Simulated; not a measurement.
# Collinear magnetic orders of NiPtF6, part 2 of 2

Does NiPtF6 prefer parallel or opposed moments?

Plane-wave spin-polarised DFT; first run at PBEsol with U = 7.8 eV on Ni d; each input names its own settings.

So far. Step 2 (Run 1 (ferro +)): The run ends ferromagnetic, with moments up to 1.75 μB.

## Step 3: Run 2 (antiferro q=(0,1/2,1/2) +−)

Level of this step: PBEsol with U = 7.8 eV on Ni d; plane-wave spin-polarised DFT, collinear, default PAW files, self-consistent single point.

Wavevectors q are in fractions of the reciprocal vectors of the first cell as typed.

Opposed moments come next; the k mesh has the same density, so that energies compare.

The shells start from the occupation matrices of the lowest run so far, in the hope that the orders share one orbital state.

The cell is doubled to 16 atoms to hold this order.

input.yaml reads:

```yaml
crystal:
  lattice:
    - [2.465, 1.4231684136, 4.56]
    - [-4.93, 2.8463368272, 9.12]
    - [-2.465, -1.4231684135, 9.12]
  atoms:
    - { symbol: Ni, position: [0.5, 0.0, 0.5], spin: 2.0 }
    - { symbol: Ni, position: [0.5, 0.5, 0.5], spin: -2.0 }
    - { symbol: Pt, position: [0.0, 0.0, 0.0] }
    - { symbol: Pt, position: [0.0, 0.5, 0.0] }
    - { symbol: F, position: [0.242, 0.8725, 0.882] }
    - { symbol: F, position: [0.242, 0.3725, 0.882] }
    - { symbol: F, position: [0.882, 0.8075, 0.627] }
    - { symbol: F, position: [0.882, 0.3075, 0.627] }
    - { symbol: F, position: [0.627, 0.32, 0.242] }
    - { symbol: F, position: [0.627, 0.82, 0.242] }
    - { symbol: F, position: [0.758, 0.1275, 0.118] }
    - { symbol: F, position: [0.758, 0.6275, 0.118] }
    - { symbol: F, position: [0.118, 0.1925, 0.373] }
    - { symbol: F, position: [0.118, 0.6925, 0.373] }
    - { symbol: F, position: [0.373, 0.68, 0.758] }
    - { symbol: F, position: [0.373, 0.18, 0.758] }
magnetization:
  spin_polarized: true
kpoints:
  mp_grid: { grid: [8, 4, 8] }
hamiltonian:
  xc: pbesol
  hubbard:
    occupation_matrices:
      a0_more:
        matrix:
          - [0.998, 0.0, 0.0, 0.0, 0.0]
          - [0.0, 0.9944, 0.0, 0.0029, 0.0009]
          - [0.0, 0.0, 0.9944, 0.0009, -0.0029]
          - [0.0, 0.0029, 0.0009, 0.9955, 0.0]
          - [0.0, 0.0009, -0.0029, 0.0, 0.9955]
      a0_less:
        matrix:
          - [0.998, 0.0, 0.0, 0.0, 0.0]
          - [0.0, 0.3888, 0.0, 0.3472, -0.2324]
          - [0.0, 0.0, 0.3888, -0.2324, -0.3472]
          - [0.0, 0.3472, -0.2324, 0.7092, 0.0]
          - [0.0, -0.2324, -0.3472, 0.0, 0.7092]
    sites:
      - { site: 0, l: d, u_eff: 7.8, starting_ns: [{ spin: up, occupation_matrix: a0_more }, { spin: down, occupation_matrix: a0_less }] }
      - { site: 1, l: d, u_eff: 7.8, starting_ns: [{ spin: up, occupation_matrix: a0_less }, { spin: down, occupation_matrix: a0_more }] }
    projectors: ortho-atomic
scf:
  occupations: { method: fermi_dirac, width: 0.05 }
  lower_state_search: "off"
checkpoint:
  write: ground.run
  compress: false
  write_wavefunctions: false
  write_every: 100000
```

The run is started by

```sh
> dft run input.yaml --threads 4 --pin off --max-ram 8192MiB --backend cpu --events-out ev --progress --plain --runs-dir out
```

Numbers of over 12 decimals in the logs are rounded to 6 here.

Log:

```text
basis.fft_grid_basis auto: the FFT boxes are laid along the combinations [[1, 0, 0], [0, 1, -1], [-1, 0, 1]] of the cell's own vectors, 5.375, 4.930 and 7.294 Å long. The dense box has 36×36×50 points. Along the cell's own vectors, as sized, it would have 36×72×64, 2.56 times as many. basis.fft_grid_basis: typed keeps the cell's own vectors: state it where this run's energies or levels are differenced outside the engine with another run's, or held beside a run that keeps those vectors.
[...]
Crystal: 16 atoms, lattice volume = 191.964 Å³
Basis set: ecut = 420 eV, 3753 PW (Γ), FFT grids on a1, a2−a3, −a1+a3
Bands: 96, of which v1, the nominal top of the filled ones, is band 78 counted from 1 (77 counted from 0)
Symmetry: 2 space group operations
[...]
k-points: 132 of 256
[...]
Starting moments: Σ|m| = 4 μB on 2 of 16 sites
Starting magnetic order: antiferromagnet; a translation exchanges its spin sublattices: spin-degenerate at every k-point
[...]
SCF iter   1: F=—  HF=-46008.873176 eV  |F-HF|=—  |Δ(HF+E_count)|=         —  Δρ=2.03e-1 (↑2.03e-1 ↓2.03e-1)  dr2=2.14e2  dr2_m=1.58e1  M=0.000 μB ∫|m|=0.242 μB  β_m=0.30  ethr=3.10e-3  ⟨swp⟩=5.4  Hψ=46923  notcnv=0  defer=689
[...]
SCF iter  15: F=-45970.098967 eV  HF=-45970.098967 eV  |F-HF|=8.62e-8  |Δ(HF+E_count)|=   2.32e-7  Δρ=3.57e-6 (↑3.57e-6 ↓3.57e-6)  dr2=8.98e-9  dr2_m=9.87e-9  M=0.000 μB ∫|m|=4.062 μB  ethr=1.42e-11  ⟨swp⟩=3.0  Hψ=23643  notcnv=0
SCF 1 converged in 15 iterations: F = -45970.098967 eV  dr2 = 8.98e-9
[...]
SCF converged after 15 iterations
Magnetization: 0.0000 μB (78.0000 up, 78.0000 down)
Absolute magnetization: 4.0590 μB (∫|ρ↑−ρ↓|, with the PAW one-centre terms)
[...]
Per-site moments (μB) at R_I (Å): [(1.746461, 0.807602), (-1.746461, 0.807602), (-0.00878375, 0.783721), (0.00878375, 0.783721), (0.019594, 0.783721), (-0.019594, 0.783721), (0.019852, 0.783721), (-0.019852, 0.783721), (0.019978, 0.783721), (-0.019978, 0.783721), (0.019594, 0.783721), (-0.019594, 0.783721), (0.019852, 0.783721), (-0.019852, 0.783721), (0.019978, 0.783721), (-0.019978, 0.783721)]
Free energy (F): -45970.098967 eV
[...]
Internal energy: -45970.098967 eV  (E = F + TS)
E sigma→0 (E₀):  -45970.098967 eV
Fermi energy:    6.886754 eV
[...]
--- Specified on-site occupations, and those of the state reported ---
  electrons in the specified blocks: 16.3436 specified, 16.3522 found
  site 0 (l=d) ↑: largest change of an orbital's occupation 0.0013; electrons 4.9778 specified, 4.9816 found; spectral distance 0.0022
  site 1 (l=d) ↓: largest change of an orbital's occupation 0.0013; electrons 4.9778 specified, 4.9816 found; spectral distance 0.0022
[...]
Occupation matrices written to <dir>
```

Elapsed: 73 s, on 4 threads of Arm Neoverse V1, shared host; peak memory 3.3 GiB.

Site moment by atom:

```
atom  site moment (μB)
 Ni1              1.75
 Ni2             -1.75
 Pt3             -0.01
 Pt4              0.01
  F5              0.02
  F6             -0.02
  F7              0.02
  F8             -0.02
  F9              0.02
 F10             -0.02
 F11              0.02
 F12             -0.02
 F13              0.02
 F14             -0.02
 F15              0.02
 F16             -0.02
```

The run ends antiferromagnetic, with moments up to 1.75 μB, 0.0802 meV an atom above the first run in free energy.

## Step 4: Run 3 (antiferro q=(1/2,1/2,1/2) +−)

The density is converged from the given moments; the state reached depends on that start.

To compare like with like, the orbital state of the lowest run so far is carried over.

This order needs a doubled cell of 16 atoms.

This run holds the same structure in another cell (a 5.375 → 10.751 Å, b 10.751 → 9.554 Å, α 27.3 → 29.9°, β 49.3 → 27.3°, γ 54.6 → 27.3°).

input.yaml, the sections that differ from step 3:

```yaml
crystal:
  lattice:
    - [4.93, 2.8463368272, 9.12]
    - [0.0, 2.8463368272, 9.12]
    - [2.465, -1.4231684135, 9.12]
  atoms:
    - { symbol: Ni, position: [0.75, 0.5, 0.5], spin: 2.0 }
    - { symbol: Ni, position: [0.25, 0.5, 0.5], spin: -2.0 }
    - { symbol: Pt, position: [0.0, 0.0, 0.0] }
    - { symbol: Pt, position: [0.5, 0.0, 0.0] }
    - { symbol: F, position: [0.3665, 0.627, 0.882] }
    - { symbol: F, position: [0.8665, 0.627, 0.882] }
    - { symbol: F, position: [0.0065, 0.242, 0.627] }
    - { symbol: F, position: [0.5065, 0.242, 0.627] }
    - { symbol: F, position: [0.7515, 0.882, 0.242] }
    - { symbol: F, position: [0.2515, 0.882, 0.242] }
    - { symbol: F, position: [0.1335, 0.373, 0.118] }
    - { symbol: F, position: [0.6335, 0.373, 0.118] }
    - { symbol: F, position: [0.4935, 0.758, 0.373] }
    - { symbol: F, position: [0.9935, 0.758, 0.373] }
    - { symbol: F, position: [0.7485, 0.118, 0.758] }
    - { symbol: F, position: [0.2485, 0.118, 0.758] }
kpoints:
  mp_grid: { grid: [4, 8, 8] }
# magnetization, hamiltonian, scf, checkpoint: as in step 3
```

Log:

```text
[...]
Crystal: 16 atoms, lattice volume = 191.964 Å³
Basis set: ecut = 420 eV, 3739 PW (Γ), FFT grids on a1−a3, a2−a3, a3
Bands: 96, of which v1, the nominal top of the filled ones, is band 78 counted from 1 (77 counted from 0)
Symmetry: 6 space group operations
[...]
k-points: 46 of 256
[...]
Starting moments: Σ|m| = 4 μB on 2 of 16 sites
[...]
Free energy (F): -45970.098370 eV
[...]
Internal energy: -45970.098370 eV  (E = F + TS)
E sigma→0 (E₀):  -45970.098370 eV
Fermi energy:    6.886863 eV
[...]
--- Specified on-site occupations, and those of the state reported ---
  electrons in the specified blocks: 16.3436 specified, 16.3512 found
[...]
Occupation matrices written to <dir>
[key lines of the parts left out:]
SCF converged after 16 iterations
Magnetization: 0.0000 μB (78.0000 up, 78.0000 down)
```

Run time: 26 s. Hardware: 4 threads; peak memory 1.6 GiB.

Site moment by atom:

```
atom  site moment (μB)
 Ni1              1.75
 Ni2             -1.75
 Pt3              0.00
 Pt4              0.00
  F5              0.01
  F6             -0.01
  F7              0.01
  F8             -0.01
  F9              0.01
 F10             -0.01
 F11              0.01
 F12             -0.01
 F13              0.01
 F14             -0.01
 F15              0.01
 F16             -0.01
```

The run ends antiferromagnetic, with moments up to 1.75 μB, 0.118 meV an atom above the first run in free energy.

## Step 5: Start 4: antiferro q=(0,0,1/2) +−

The shells start from the occupation matrices of the lowest run so far, in the hope that the orders share one orbital state.

This order needs a doubled cell of 16 atoms.

This run holds the same structure in another cell (a 10.751 → 5.375 Å, b 9.554 → 5.375 Å, c 9.554 → 10.751 Å, α 29.9 → 54.6°, β 27.3 → 54.6°, γ 27.3 → 54.6°).

input.yaml, the sections that differ from step 4:

```yaml
crystal:
  lattice:
    - [2.465, 1.4231684136, 4.56]
    - [-2.465, 1.4231684136, 4.56]
    - [0.0, -5.6926736542, 9.12]
  atoms:
    - { symbol: Ni, position: [0.5, 0.5, 0.25], spin: 2.0 }
    - { symbol: Ni, position: [0.5, 0.5, 0.75], spin: -2.0 }
    - { symbol: Pt, position: [0.0, 0.0, 0.0] }
    - { symbol: Pt, position: [0.0, 0.0, 0.5] }
    - { symbol: F, position: [0.242, 0.627, 0.441] }
    - { symbol: F, position: [0.242, 0.627, 0.941] }
    - { symbol: F, position: [0.882, 0.242, 0.3135] }
    - { symbol: F, position: [0.882, 0.242, 0.8135] }
    - { symbol: F, position: [0.627, 0.882, 0.121] }
    - { symbol: F, position: [0.627, 0.882, 0.621] }
    - { symbol: F, position: [0.758, 0.373, 0.059] }
    - { symbol: F, position: [0.758, 0.373, 0.559] }
    - { symbol: F, position: [0.118, 0.758, 0.1865] }
    - { symbol: F, position: [0.118, 0.758, 0.6865] }
    - { symbol: F, position: [0.373, 0.118, 0.379] }
    - { symbol: F, position: [0.373, 0.118, 0.879] }
kpoints:
  mp_grid: { grid: [8, 8, 4] }
# magnetization, hamiltonian, scf, checkpoint: as in step 4
```

Log:

```text
[...]
Crystal: 16 atoms, lattice volume = 191.964 Å³
Basis set: ecut = 420 eV, 3733 PW (Γ)
Bands: 96, of which v1, the nominal top of the filled ones, is band 78 counted from 1 (77 counted from 0)
Symmetry: 2 space group operations
[...]
k-points: 132 of 256
[...]
Starting moments: Σ|m| = 4 μB on 2 of 16 sites
[...]
Free energy (F): -45970.098906 eV
[...]
Internal energy: -45970.098906 eV  (E = F + TS)
E sigma→0 (E₀):  -45970.098906 eV
Fermi energy:    6.889622 eV
[...]
--- Specified on-site occupations, and those of the state reported ---
  electrons in the specified blocks: 16.3436 specified, 16.3512 found
[...]
Occupation matrices written to <dir>
[key lines of the parts left out:]
SCF converged after 16 iterations
Magnetization: 0.0000 μB (78.0000 up, 78.0000 down)
```

Elapsed: 76 s, on 4 threads; peak memory 3.3 GiB; 4.9 min of CPU time.

The run ends antiferromagnetic, with moments up to 1.75 μB, 0.0840 meV an atom above the first run in free energy.

## Step 6: The states side by side

Lowest of the starts tried; no proof of the ground state. Ranking, by row:

```
                 typed order        final state  order kept  energy over the lowest (meV an atom)  energy (meV a magnetic atom)  largest moment (μB)  net moment (μB a cell)  atoms
                     ferro +      ferromagnetic         yes                                     0                             0                1.746                       2      8
  antiferro q=(0,1/2,1/2) +-  antiferromagnetic         yes                                  0.08                         0.641                1.746                       0     16
    antiferro q=(0,0,1/2) +-  antiferromagnetic         yes                                 0.084                         0.672                1.746                       0     16
antiferro q=(1/2,1/2,1/2) +-  antiferromagnetic         yes                                 0.118                          0.94                1.746                       0     16
```

## Step 7: Check by the couplings

Couplings from a run on the lowest state (constrained moments), the nearest shells, then any above a tenth of the largest J:

```
 pair  distance (Å)  mean J (meV)  range within the shell (meV)
Ni–Ni          4.93        0.0253                             0
Ni–Ni          5.38        0.0640                             0
Ni–Ni          7.29        0.0233                             0
Ni–Ni          8.54             0                             0
Ni–Ni          8.80       -5.3e-4                             0
Ni–Ni          9.55       -2.0e-5                             0
Ni–Ni          9.86        1.5e-4                             0
Ni–Ni         10.75        3.2e-4                             0
```

With E = −Σ J e·e over ordered pairs, summed pair by pair out to 11.23 Å, the orders cost (meV a magnetic atom):

```
                 typed order  self-consistent  from the couplings
                     ferro +              0.0                 0.0
  antiferro q=(0,1/2,1/2) +-              0.6                 0.7
    antiferro q=(0,0,1/2) +-              0.7                 0.7
antiferro q=(1/2,1/2,1/2) +-              0.9                 1.0
```

## Step 8: Results

| Property | Result |
| --- | --- |
| lowest state found | ferromagnetic (typed ferro +) |
| largest site moment in that state | 1.75 μB |
| net moment a cell in that state | 2 μB |
| next state | antiferromagnetic, 0.641 meV a magnetic atom higher |

What this shows: Of the runs that finished, the ferromagnetic state from the start «ferro +» lies lowest, with moments up to 1.75 μB, 0.64 meV a magnetic atom below the next, an antiferromagnetic state. The two lowest states lie so close that the mesh, the functional or spin–orbit coupling could swap them. The moments on Ni change by no more than 1 % between the orders, so they keep their size. The couplings rank the orders as the self-consistent runs do; the largest miss is 0.0935 meV, on an order at 0.940 meV.

What this leaves open: Only 4 distinct end states were reached, which is no proof of the ground state: further patterns and wavevectors are not in the ranking. The cell is a database entry; whether it is the phase that this substance takes at low temperature was not checked, so the results belong to this structure alone.

[Logs and program files are shortened in this print: banners, set-up blocks, solver, clock and traceback lines can be left out without a mark of their own.]

[Logs are printed without paths, hosts, clocks, repeated set-up lines and the standing remarks that a program may print on its own settings, such as how far it seeks lower states.]

[Hosts, paths, dates, database ids (printed as entryN), source tags and the programs' standing remarks are cut or masked in the printed files.]

[Where a cell is said to come from a database of computed structures, the database is the Materials Project.]
